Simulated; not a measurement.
# Charge state +1 of B_i (4-fold void) in MgB2C2 (Pnnm)

Aim: the structure, spin and electronic states of B_i (4-fold void) in MgB2C2 (Pnnm) with charge +1. The model is a cell of 80 host atoms with 1 B put in.

Calculated with an electronic-structure code; plane-wave PAW DFT, LDA; relaxation and single points of a defect supercell at fixed charge in a uniform background.

**1. Set-up**

The cell holds 81 atoms: 16 Mg, 33 B and 32 C. Its edges and angles: a = 8.421 Å, b = 8.421 Å, c = 10.981 Å, α = 90.0°, β = 90.0°, γ = 66.0°. It derives from MgB2C2 (space group Pnnm). Nearest the centre at fractional (0.250, 0.750, 0.647): B81 at 0.00 Å, B69 at 2.04 Å, B71 at 2.04 Å, C54 at 2.04 Å, C56 at 2.04 Å, B49 at 2.35 Å, B51 at 2.35 Å, C77 at 2.48 Å. The cell carries charge +1.

As a file:

```xyz
81
Lattice="4.5840 7.0641 0.0000 -4.5840 7.0641 0.0000 0.0000 0.0000 10.9814" Properties=species:S:1:pos:R:3 pbc="T T T"
Mg   -2.2920    3.5321    1.3727
Mg    2.2920    3.5321    1.3727
Mg    0.0000    0.0000    0.0000
Mg    0.0000    7.0641    0.0000
B    -0.5270    5.1508    1.3727
B    -0.5270   12.2149    1.3727
B     0.5270    1.9133    1.3727
B     0.5270    8.9775    1.3727
B    -1.7649    8.6829    0.0000
B     2.8190    8.6829    0.0000
B    -2.8190    5.4454    0.0000
B     1.7649    5.4454    0.0000
C    -0.9923    1.5575    1.3727
C    -0.9923    8.6217    1.3727
C     0.9923    5.5066    1.3727
C     0.9923   12.5707    1.3727
C    -1.2996    5.0896    0.0000
C     3.2843    5.0896    0.0000
C    -3.2843    9.0387    0.0000
C     1.2996    9.0387    0.0000
Mg   -2.2920    3.5321    4.1180
Mg    2.2920    3.5321    4.1180
Mg    0.0000    0.0000    2.7454
Mg    0.0000    7.0641    2.7454
B    -0.5270    5.1508    4.1180
B    -0.5270   12.2149    4.1180
B     0.5270    1.9133    4.1180
B     0.5270    8.9775    4.1180
B    -1.7649    8.6829    2.7454
B     2.8190    8.6829    2.7454
B    -2.8190    5.4454    2.7454
B     1.7649    5.4454    2.7454
C    -0.9923    1.5575    4.1180
C    -0.9923    8.6217    4.1180
C     0.9923    5.5066    4.1180
C     0.9923   12.5707    4.1180
C    -1.2996    5.0896    2.7454
C     3.2843    5.0896    2.7454
C    -3.2843    9.0387    2.7454
C     1.2996    9.0387    2.7454
Mg   -2.2920    3.5321    6.8634
Mg    2.2920    3.5321    6.8634
Mg    0.0000    0.0000    5.4907
Mg    0.0000    7.0641    5.4907
B    -0.5270    5.1508    6.8634
B    -0.5270   12.2149    6.8634
B     0.5270    1.9133    6.8634
B     0.5270    8.9775    6.8634
B    -1.7649    8.6829    5.4907
B     2.8190    8.6829    5.4907
B    -2.8190    5.4454    5.4907
B     1.7649    5.4454    5.4907
C    -0.9923    1.5575    6.8634
C    -0.9923    8.6217    6.8634
C     0.9923    5.5066    6.8634
C     0.9923   12.5707    6.8634
C    -1.2996    5.0896    5.4907
C     3.2843    5.0896    5.4907
C    -3.2843    9.0387    5.4907
C     1.2996    9.0387    5.4907
Mg   -2.2920    3.5321    9.6087
Mg    2.2920    3.5321    9.6087
Mg    0.0000    0.0000    8.2361
Mg    0.0000    7.0641    8.2361
B    -0.5270    5.1508    9.6087
B    -0.5270   12.2149    9.6087
B     0.5270    1.9133    9.6087
B     0.5270    8.9775    9.6087
B    -1.7649    8.6829    8.2361
B     2.8190    8.6829    8.2361
B    -2.8190    5.4454    8.2361
B     1.7649    5.4454    8.2361
C    -0.9923    1.5575    9.6087
C    -0.9923    8.6217    9.6087
C     0.9923    5.5066    9.6087
C     0.9923   12.5707    9.6087
C    -1.2996    5.0896    8.2361
C     3.2843    5.0896    8.2361
C    -3.2843    9.0387    8.2361
C     1.2996    9.0387    8.2361
B    -2.2920    7.0641    7.1078
```

Screening for the image-charge correction: ε∞ = (10.44, 6.47, 9.40), ε0 = (15.65, 10.18, 13.20), computed on the host (DFPT, LDA).

The cell's shortest repeat is 8.4 Å.

**2. Geometry, LDA**

Each atom starts 0.08 Å or so off its site in a random direction: a symmetric start keeps its symmetry, and would miss off-centre moves and Jahn–Teller distortions. Forces are taken at one point at (¼, ¼, ¼). The cell holds 1 electron fewer than the neutral one, with a uniform background that keeps it neutral on the whole.

qp1.relax/input.yaml reads:

```yaml
crystal:
  lattice:
    - [4.58395364, 7.06414118, 0.0]
    - [-4.58395364, 7.06414118, 0.0]
    - [0.0, 0.0, 2.74535537]
  atoms:
    - { symbol: Mg, position: [0.0, 0.5, 0.5] }
    - { symbol: Mg, position: [0.5, 0.0, 0.5] }
    - { symbol: Mg, position: [0.0, 0.0, 0.0] }
    - { symbol: Mg, position: [0.5, 0.5, 0.0] }
    - { symbol: B, position: [0.30708737, 0.42206067, 0.5] }
    - { symbol: B, position: [0.80708737, 0.92206067, 0.5] }
    - { symbol: B, position: [0.19291263, 0.07793933, 0.5] }
    - { symbol: B, position: [0.69291263, 0.57793933, 0.5] }
    - { symbol: B, position: [0.42206067, 0.80708737, 0.0] }
    - { symbol: B, position: [0.92206067, 0.30708737, 0.0] }
    - { symbol: B, position: [0.07793933, 0.69291263, 0.0] }
    - { symbol: B, position: [0.57793933, 0.19291263, 0.0] }
    - { symbol: C, position: [0.00200226, 0.21848368, 0.5] }
    - { symbol: C, position: [0.50200226, 0.71848368, 0.5] }
    - { symbol: C, position: [0.49799774, 0.28151632, 0.5] }
    - { symbol: C, position: [0.99799774, 0.78151632, 0.5] }
    - { symbol: C, position: [0.21848368, 0.50200226, 0.0] }
    - { symbol: C, position: [0.71848368, 0.00200226, 0.0] }
    - { symbol: C, position: [0.28151632, 0.99799774, 0.0] }
    - { symbol: C, position: [0.78151632, 0.49799774, 0.0] }
  supercell: [1, 1, 4]
  defects: [{ interstitial: { symbol: B, position: [0.25, 0.75, 0.647256] } }]
total_charge: 1
basis:
  ecutwfc: 420
  xc_grid: 2
hamiltonian:
  xc: lda
kpoints:
  mp_grid: { grid: [1, 1, 1], shift: [0.25, 0.25, 0.25] }
scf:
  occupations: { method: fixed }
  max_iter: 80
output:
  forces: true
  charged_corrections: { epsilon: [10.44, 6.47, 9.4], static_epsilon: [15.65, 10.18, 13.2] }
relax:
  f_tol: 0.02
  max_steps: 80
  random_displacement: { amplitude: 0.08, seed: 6106 }
checkpoint:
  write: "../qp1.relax.run"
  compress: false
  write_wavefunctions: true
  write_every: 100000
```

Launch:

```sh
$ dft run input.yaml --threads 4 --pin off --max-ram 6594MiB --backend cpu --events-out ev --progress --plain --runs-dir out
```

Numbers of over 12 decimals in the logs are rounded to 6 here.

Log:

```text
[... repeated set-up lines and file paths are left out, and long positions are rounded to six places ...]
Engine: dft, aarch64-unknown-linux-gnu
Pseudopotentials: kind: paw
Pseudopotential: Mg, paw, valence charge 10, recommended cutoff 420 eV (normal), Mg.paw
Pseudopotential: B, paw, valence charge 3, recommended cutoff 420 eV (normal), B.paw
Pseudopotential: C, paw, valence charge 4, recommended cutoff 420 eV (normal), C.paw
Functional definition: SPW92
  exchange = slater_x
  correlation = pw_c
Crystal: 81 atoms, lattice volume = 711.194 Å³
Basis set: ecut = 420 eV, 13849 PW (Γ), exchange–correlation on 120×120×150 points (8 copies of the dense FFT grid, shifted against one another)
Bands: 274, of which v1, the nominal top of the filled ones, is band 193 counted from 1 (192 counted from 0)
Symmetry: 1 space group operations
k-points: 1
Non-local potential: Mg, projectors of the file, l = 0: 3, l = 1: 2, l = 2: 1
Non-local potential: B, projectors of the file, l = 0: 2, l = 1: 2, l = 2: 1
Non-local potential: C, projectors of the file, l = 0: 2, l = 1: 2, l = 2: 1
PAW form: soft (Blöchl's): semilocal exchange-correlation on the pseudo side does not see the compensation charge
PAW frozen core: Mg, regenerated for the run's functional, and the local potential with it (the file was generated under x = pbe(κ = 0.804, μ = 0.219515), c = pbe(β = 0.066725))
PAW frozen core: B, regenerated for the run's functional, and the local potential with it (the file was generated under x = pbe(κ = 0.804, μ = 0.219515), c = pbe(β = 0.066725))
PAW frozen core: C, regenerated for the run's functional, and the local potential with it (the file was generated under x = pbe(κ = 0.804, μ = 0.219515), c = pbe(β = 0.066725))
PAW one-centre angular grid: Mg, 110 points (default); XC on 64 Gauss nodes
PAW one-centre angular grid: B, 110 points (default); XC on 64 Gauss nodes
PAW one-centre angular grid: C, 110 points (default); XC on 64 Gauss nodes
Initial density: superposition of atomic densities (neutral atoms scaled as one to the charged cell's electrons: chi_scale 0, normalization atom), corrected by the library's trained network
Initial wavefunctions: pseudopotential atomic-orbital guess
Functional: x = slater, c = lda
SCF iter   1: F=—  HF=-43154.899178 eV  |F-HF|=—  |Δ(HF+E_count)|=         —  Δρ=9.86e-3  dr2=9.21e-1  ethr=1.77e-3  ⟨swp⟩=5.0  Hψ=842  notcnv=0  defer=77
preconditioner: auto → Resta (q_TF=auto, 2.464 Å⁻¹)  ε∞=4.3  [insulator: Δε(μ)=0.269 eV  Ē_g=12.390 eV  n_scr=190 (ndim 8)  ℏωp=22.4 eV  f_vac=0.003  ε∞_Penn≈4.3]
SCF iter   2: F=—  HF=-43154.705377 eV  |F-HF|=—  |Δ(HF+E_count)|=   1.94e-1  Δρ=5.31e-3  dr2=2.08e-1  ethr=2.39e-4  ⟨swp⟩=2.0  Hψ=286  notcnv=0  defer=79
SCF iter   3: F=—  HF=-43154.662921 eV  |F-HF|=—  |Δ(HF+E_count)|=   4.25e-2  Δρ=3.03e-3  dr2=1.10e-1  ethr=5.38e-5  ⟨swp⟩=2.0  Hψ=235  notcnv=0  defer=79
SCF iter   4: F=—  HF=-43154.645873 eV  |F-HF|=—  |Δ(HF+E_count)|=   1.70e-2  Δρ=1.66e-3  dr2=4.39e-2  ethr=2.86e-5  ⟨swp⟩=2.0  Hψ=280  notcnv=0  defer=79
SCF iter   5: F=—  HF=-43154.640747 eV  |F-HF|=—  |Δ(HF+E_count)|=   5.13e-3  Δρ=2.86e-4  dr2=7.15e-4  ethr=1.14e-5  ⟨swp⟩=2.0  Hψ=214  notcnv=0  defer=79
SCF iter   6: F=—  HF=-43154.640705 eV  |F-HF|=—  |Δ(HF+E_count)|=   4.14e-5  Δρ=1.07e-4  dr2=9.55e-5  ethr=1.85e-7  ⟨swp⟩=2.0  Hψ=371  notcnv=0  defer=75
SCF iter   7: F=—  HF=-43154.640696 eV  |F-HF|=—  |Δ(HF+E_count)|=   9.74e-6  Δρ=3.19e-5  dr2=1.29e-5  ethr=2.47e-8  ⟨swp⟩=2.0  Hψ=323  notcnv=0  defer=76
SCF iter   8: F=-43154.640693 eV  HF=-43154.640694 eV  |F-HF|=7.97e-7  |Δ(HF+E_count)|=   1.76e-6  Δρ=1.04e-5  dr2=1.37e-6  ethr=2.59e-9  ⟨swp⟩=3.0  Hψ=664  notcnv=0
SCF 1 converged in 8 iterations: F = -43154.640693 eV  dr2 = 1.37e-6
  greatest PAW one-centre occupation: 1.000 electrons in one spin orbital (limit 2), on the Mg atom at site 20 (counted from 0), in its partial waves of l = 1
relax step   1: F+E_penalty+E_count = -43154.64069319 eV  Δ(F+E_penalty+E_count) = +0.000e0 eV  max|allowed force component| = 4.232e0 eV/Å  Δτ_max = 0.0000 Å  (8 SCF iters, dr2 threshold 1.00e-5 eV, accepted)
[... the SCF cycles and remarks between the steps are left out from here to the last step ...]
relax step   2: F+E_penalty+E_count = -43159.49839109 eV  Δ(F+E_penalty+E_count) = -4.858e0 eV  max|allowed force component| = 1.987e0 eV/Å  Δτ_max = 0.0994 Å  (6 SCF iters, dr2 threshold 1.00e-4 eV, accepted)
relax step   3: F+E_penalty+E_count = -43161.24986046 eV  Δ(F+E_penalty+E_count) = -1.751e0 eV  max|allowed force component| = 8.390e-1 eV/Å  Δτ_max = 0.2000 Å  (6 SCF iters, dr2 threshold 1.00e-4 eV, accepted)
relax step   4: F+E_penalty+E_count = -43161.48162933 eV  Δ(F+E_penalty+E_count) = -2.318e-1 eV  max|allowed force component| = 1.318e0 eV/Å  Δτ_max = 0.1387 Å  (6 SCF iters, dr2 threshold 1.00e-4 eV, accepted)
relax step   5: F+E_penalty+E_count = -43161.75453170 eV  Δ(F+E_penalty+E_count) = -2.729e-1 eV  max|allowed force component| = 4.860e-1 eV/Å  Δτ_max = 0.2000 Å  (5 SCF iters, dr2 threshold 1.00e-4 eV, accepted)
relax step   6: F+E_penalty+E_count = -43161.85429593 eV  Δ(F+E_penalty+E_count) = -9.976e-2 eV  max|allowed force component| = 1.455e0 eV/Å  Δτ_max = 0.1953 Å  (6 SCF iters, dr2 threshold 3.21e-5 eV, accepted)
relax step   7: F+E_penalty+E_count = -43162.14926079 eV  Δ(F+E_penalty+E_count) = -2.950e-1 eV  max|allowed force component| = 1.078e0 eV/Å  Δτ_max = 0.2000 Å  (5 SCF iters, dr2 threshold 1.00e-4 eV, accepted)
relax step   8: F+E_penalty+E_count = -43162.32030501 eV  Δ(F+E_penalty+E_count) = -1.710e-1 eV  max|allowed force component| = 6.703e-1 eV/Å  Δτ_max = 0.0744 Å  (5 SCF iters, dr2 threshold 1.00e-4 eV, accepted)
relax step   9: F+E_penalty+E_count = -43162.45107722 eV  Δ(F+E_penalty+E_count) = -1.308e-1 eV  max|allowed force component| = 6.711e-1 eV/Å  Δτ_max = 0.1491 Å  (5 SCF iters, dr2 threshold 1.00e-4 eV, accepted)
relax step  10: F+E_penalty+E_count = -43162.48583002 eV  Δ(F+E_penalty+E_count) = -3.475e-2 eV  max|allowed force component| = 6.700e-1 eV/Å  Δτ_max = 0.2000 Å  (5 SCF iters, dr2 threshold 1.00e-4 eV, accepted)
relax step  11: F+E_penalty+E_count = -43162.56520685 eV  Δ(F+E_penalty+E_count) = -7.938e-2 eV  max|allowed force component| = 4.034e-1 eV/Å  Δτ_max = 0.0683 Å  (5 SCF iters, dr2 threshold 1.00e-4 eV, accepted)
relax step  12: F+E_penalty+E_count = -43162.56215330 eV  Δ(F+E_penalty+E_count) = +3.054e-3 eV  max|allowed force component| = 7.542e-1 eV/Å  Δτ_max = 0.2000 Å  (5 SCF iters, dr2 threshold 5.90e-5 eV, rejected (line search))
relax step  13: F+E_penalty+E_count = -43162.62133513 eV  Δ(F+E_penalty+E_count) = -5.613e-2 eV  max|allowed force component| = 2.045e-1 eV/Å  Δτ_max = 0.0961 Å  (8 SCF iters, accepted)
relax step  14: F+E_penalty+E_count = -43162.66720615 eV  Δ(F+E_penalty+E_count) = -4.587e-2 eV  max|allowed force component| = 2.140e-1 eV/Å  Δτ_max = 0.1000 Å  (5 SCF iters, dr2 threshold 1.08e-5 eV, accepted)
relax step  15: F+E_penalty+E_count = -43162.68150619 eV  Δ(F+E_penalty+E_count) = -1.430e-2 eV  max|allowed force component| = 4.208e-1 eV/Å  Δτ_max = 0.1462 Å  (6 SCF iters, dr2 threshold 1.18e-5 eV, accepted)
relax step  16: F+E_penalty+E_count = -43162.65934649 eV  Δ(F+E_penalty+E_count) = +2.216e-2 eV  max|allowed force component| = 3.982e-1 eV/Å  Δτ_max = 0.2000 Å  (5 SCF iters, dr2 threshold 1.00e-4 eV, rejected (line search))
relax step  17: F+E_penalty+E_count = -43162.71307925 eV  Δ(F+E_penalty+E_count) = -3.157e-2 eV  max|allowed force component| = 1.651e-1 eV/Å  Δτ_max = 0.0759 Å  (7 SCF iters, accepted)
relax step  18: F+E_penalty+E_count = -43162.71307019 eV  Δ(F+E_penalty+E_count) = +9.062e-6 eV  max|allowed force component| = 1.350e-1 eV/Å  Δτ_max = 0.0275 Å  (5 SCF iters, dr2 threshold 4.20e-6 eV, rejected (line search))
relax step  19: F+E_penalty+E_count = -43162.71818080 eV  Δ(F+E_penalty+E_count) = -5.102e-3 eV  max|allowed force component| = 3.678e-2 eV/Å  Δτ_max = 0.0137 Å  (6 SCF iters, accepted)
SCF iter   1: F=—  HF=-43162.719012 eV  |F-HF|=—  |Δ(HF+E_count)|=         —  Δρ=4.23e-4  dr2=1.18e-3  ethr=2.56e-6  ⟨swp⟩=4.0  Hψ=472  notcnv=0  defer=79
SCF iter   2: F=—  HF=-43162.718687 eV  |F-HF|=—  |Δ(HF+E_count)|=   3.26e-4  Δρ=2.00e-4  dr2=2.15e-4  ethr=3.05e-7  ⟨swp⟩=3.0  Hψ=411  notcnv=0  defer=78
SCF iter   3: F=—  HF=-43162.718630 eV  |F-HF|=—  |Δ(HF+E_count)|=   5.70e-5  Δρ=3.39e-5  dr2=7.20e-6  ethr=5.57e-8  ⟨swp⟩=2.0  Hψ=326  notcnv=0  defer=77
SCF iter   4: F=—  HF=-43162.718619 eV  |F-HF|=—  |Δ(HF+E_count)|=   1.11e-5  Δρ=9.03e-6  dr2=5.00e-7  ethr=1.87e-9  ⟨swp⟩=2.0  Hψ=368  notcnv=0  defer=77
SCF iter   5: F=-43162.718619 eV  HF=-43162.718619 eV  |F-HF|=3.72e-8  |Δ(HF+E_count)|=   3.40e-8  Δρ=2.37e-6  dr2=6.24e-8  ethr=2.59e-11  ⟨swp⟩=4.0  Hψ=835  notcnv=0
SCF 20 converged in 5 iterations: F = -43162.718619 eV  dr2 = 6.24e-8
relax step  20: F+E_penalty+E_count = -43162.71861852 eV  Δ(F+E_penalty+E_count) = -4.377e-4 eV  max|allowed force component| = 1.573e-2 eV/Å  Δτ_max = 0.0047 Å  (5 SCF iters, accepted)
NSCF: frozen V_eff on 1 k-points
the band table was solved once a step of the walk had ended and its energy, with any forces and stress, was formed, with the checks that follow a solve (1312 applications of the Hamiltonian). They found nothing against the state; [...]
SCF converged after 5 iterations
Free energy (F): -43162.718619 eV
Harris-Foulkes:  -43162.718619 eV  (|F-HF|=3.72e-8)
Internal energy: -43162.718619 eV  (E = F + TS)
E sigma→0 (E₀):  -43162.718619 eV
Fermi energy:    8.465727 eV
--- Per-component energies (eV) ---
  E_band       = -4755.494074
  E_kinetic    = 5799.989765
  E_local      = -29717.959934  (includes V_loc(G=0)·N_el)
  E_nonlocal   = 2836.766770
  E_hartree    = 10452.106577
  E_xc         = -3075.847503
  E_vxc        = -3796.669250  (∫ρ·V_xc dr)
  E_paw        = -9662.426906  (= ΣΔE_a)
  E_vpaw       = -781.833063  (= ΣTr[D̂ρ^β])
  E_aug_tail   = 0.000245  (compensation charges beyond the density's cutoff)
  E_ewald      = -19801.278474
  E_core_change = 5.930841  (= ΣΔE_core)
  E_smearing   = -0.000000  (= −TS)
  E_closure    = -0.000000  (closes the sum)
  E_deformation_potential = 17.292235  (in the stress; not in F)
  Σ components = -43162.718619   (vs F -43162.718619, Δ=0.00e0)
--- Forces (eV/Å), atoms counted from 1 ---
  atom   1  Mg    -0.00095795     0.00138261     0.00212335
  atom   2  Mg     0.00403708    -0.00073624     0.00052593
  [... 46 atoms left out ...]
  atom  49  B      0.00766406     0.00437704     0.00240404
  [... 1 atom left out ...]
  atom  51  B     -0.00477362    -0.00581486     0.00028980
  [... 2 atoms left out ...]
  atom  54  C     -0.00642557    -0.00289192    -0.00010807
  [... 1 atom left out ...]
  atom  56  C     -0.00464687     0.00594244    -0.00726197
  [... 7 atoms left out ...]
  atom  64  Mg     0.00029486     0.00305071    -0.00289013
  [... 4 atoms left out ...]
  atom  69  B     -0.00073418    -0.00294385    -0.00515166
  [... 1 atom left out ...]
  atom  71  B      0.00364455     0.01021024    -0.01572800
  [... 5 atoms left out ...]
  atom  77  C     -0.00833036     0.00804190     0.00346675
  [... 1 atom left out ...]
  atom  79  C      0.00829281     0.00604405    -0.01131905
  [... 1 atom left out ...]
  atom  81  B      0.00510847    -0.01435306    -0.00197045
  max |Σ_I F_I| component: 1.04e-4 eV/Å
--- Charged-cell corrections in eV (Makov–Payne, q = +1.000 e, ε = [15.650, 10.180, 13.200]) ---
  F (periodic)     = -43162.718619  (uncorrected; the corrections below are reported, never added to it)
  E_corr1          = +0.174635  (monopole, q²α_M/2ε̄L, of the cell on which ε is isotropic)
  F Makov-Payne    = -43162.543984  (F + E_corr1; no measured alignment; for a localised charge, not one spread in a band: unchecked)
  no potential alignment in this run, which stands beside a crystal: run the host's input off dft write-host-input, and read the two finished runs by dft place-levels (neither reads a slab, a wire or a sheet, whose cell leaves a vacuum)
--- Band table (eV) ---
  k-point 0: bands = ["-66.3451", "-66.3378", "-66.2597", "-66.2100", [... 266 left out ...] "17.6702", "17.6896", "17.7673", "17.8030"]
--- Relaxed structure (20 steps of the walk, 17 accepted, 0 SCFs on fresh bases) ---
  F+E_penalty+E_count = -43162.71861852 eV   max|allowed force component| = 1.573e-2 eV/Å
  atoms:
    - { symbol: Mg, position: [0.002393, 0.502572, 0.124812] }
    - { symbol: Mg, position: [0.502093, -0.006786, 0.124039] }
    [... 46 atoms left out ...]
    - { symbol: B, position: [0.416288, 0.805755, 0.495821] }
    [... 1 atom left out ...]
    - { symbol: B, position: [0.100589, 0.697590, 0.498325] }
    [... 2 atoms left out ...]
    - { symbol: C, position: [0.496348, 0.713898, 0.620898] }
    [... 1 atom left out ...]
    - { symbol: C, position: [1.034069, 0.805133, 0.628113] }
    [... 7 atoms left out ...]
    - { symbol: Mg, position: [0.509022, 0.485252, 0.750659] }
    [... 4 atoms left out ...]
    - { symbol: B, position: [0.405641, 0.788627, 0.747967] }
    [... 1 atom left out ...]
    - { symbol: B, position: [0.110496, 0.690426, 0.758662] }
    [... 5 atoms left out ...]
    - { symbol: C, position: [0.225878, 0.487853, 0.750610] }
    [... 1 atom left out ...]
    - { symbol: C, position: [0.254318, 0.983606, 0.743416] }
    [... 1 atom left out ...]
    - { symbol: B, position: [0.190961, 0.832654, 0.700837] }
```

The job ended after 2.6 min (4 threads of Arm Neoverse V1, shared host; peak memory 1.3 GiB).

The steps of the relaxation:

```csv
step,energy less that of the first step (eV),largest force component (eV/Å)
1,0.0000,4.2322
2,-4.8577,1.9868
3,-6.6092,0.8390
4,-6.8409,1.3176
5,-7.1138,0.4860
6,-7.2136,1.4546
7,-7.5086,1.0782
8,-7.6796,0.6703
9,-7.8104,0.6711
10,-7.8451,0.6700
11,-7.9245,0.4034
12,-7.9215,0.7542
13,-7.9806,0.2045
14,-8.0265,0.2140
15,-8.0408,0.4208
16,-8.0187,0.3982
17,-8.0724,0.1651
18,-8.0724,0.1350
19,-8.0775,0.0368
20,-8.0779,0.0157
```

Relaxation steps 12, 16, 18 were tried and not accepted.

The atoms that moved most (Å, from the sites as typed, ahead of the random displacement, the mean shift of all atoms taken out):

```csv
atom,dx,dy,dz,length
B81,-0.655,0.159,0.590,0.896
Mg63,-0.588,-0.049,0.030,0.591
C56,0.051,0.414,0.036,0.419
C79,-0.065,-0.301,-0.070,0.316
B71,0.155,0.205,0.097,0.275
B69,0.003,-0.254,-0.020,0.255
B51,0.076,0.185,-0.016,0.201
Mg62,0.116,-0.114,0.004,0.162
```

The largest force component ends at 0.0157 eV/Å, within the tolerance of 0.02 eV/Å. The energy fell by 8.08 eV, counted from the randomly displaced start.

Neighbours of B81 at the end:

```csv
atom,distance (Å)
C79,1.635
C56,1.639
B71,1.720
B69,1.768
B47,2.263
Mg63,2.306
C54,2.508
C76,2.618
```

Among the atoms that came to bonding distance: B69–B81 1.77 Å (from 2.04); B71–B81 1.72 Å (from 2.04); C79–B81 1.63 Å (from 2.48).

(Part 1 of 3 ends here.)

[Logs are printed without paths, hosts, clocks, repeated set-up lines and the standing remarks that a program may print on its own settings, such as how far it seeks lower states.]

[Hosts, paths, dates, database ids (printed as entryN), source tags and the programs' standing remarks are cut or masked in the printed files.]

[A defect's name tells the site on which it was built; relaxed atoms can leave that site.]

[For some hosts the program warned that the k-mesh of the response run may be too coarse for force constants and the static dielectric constant; such warnings are not shown here.]
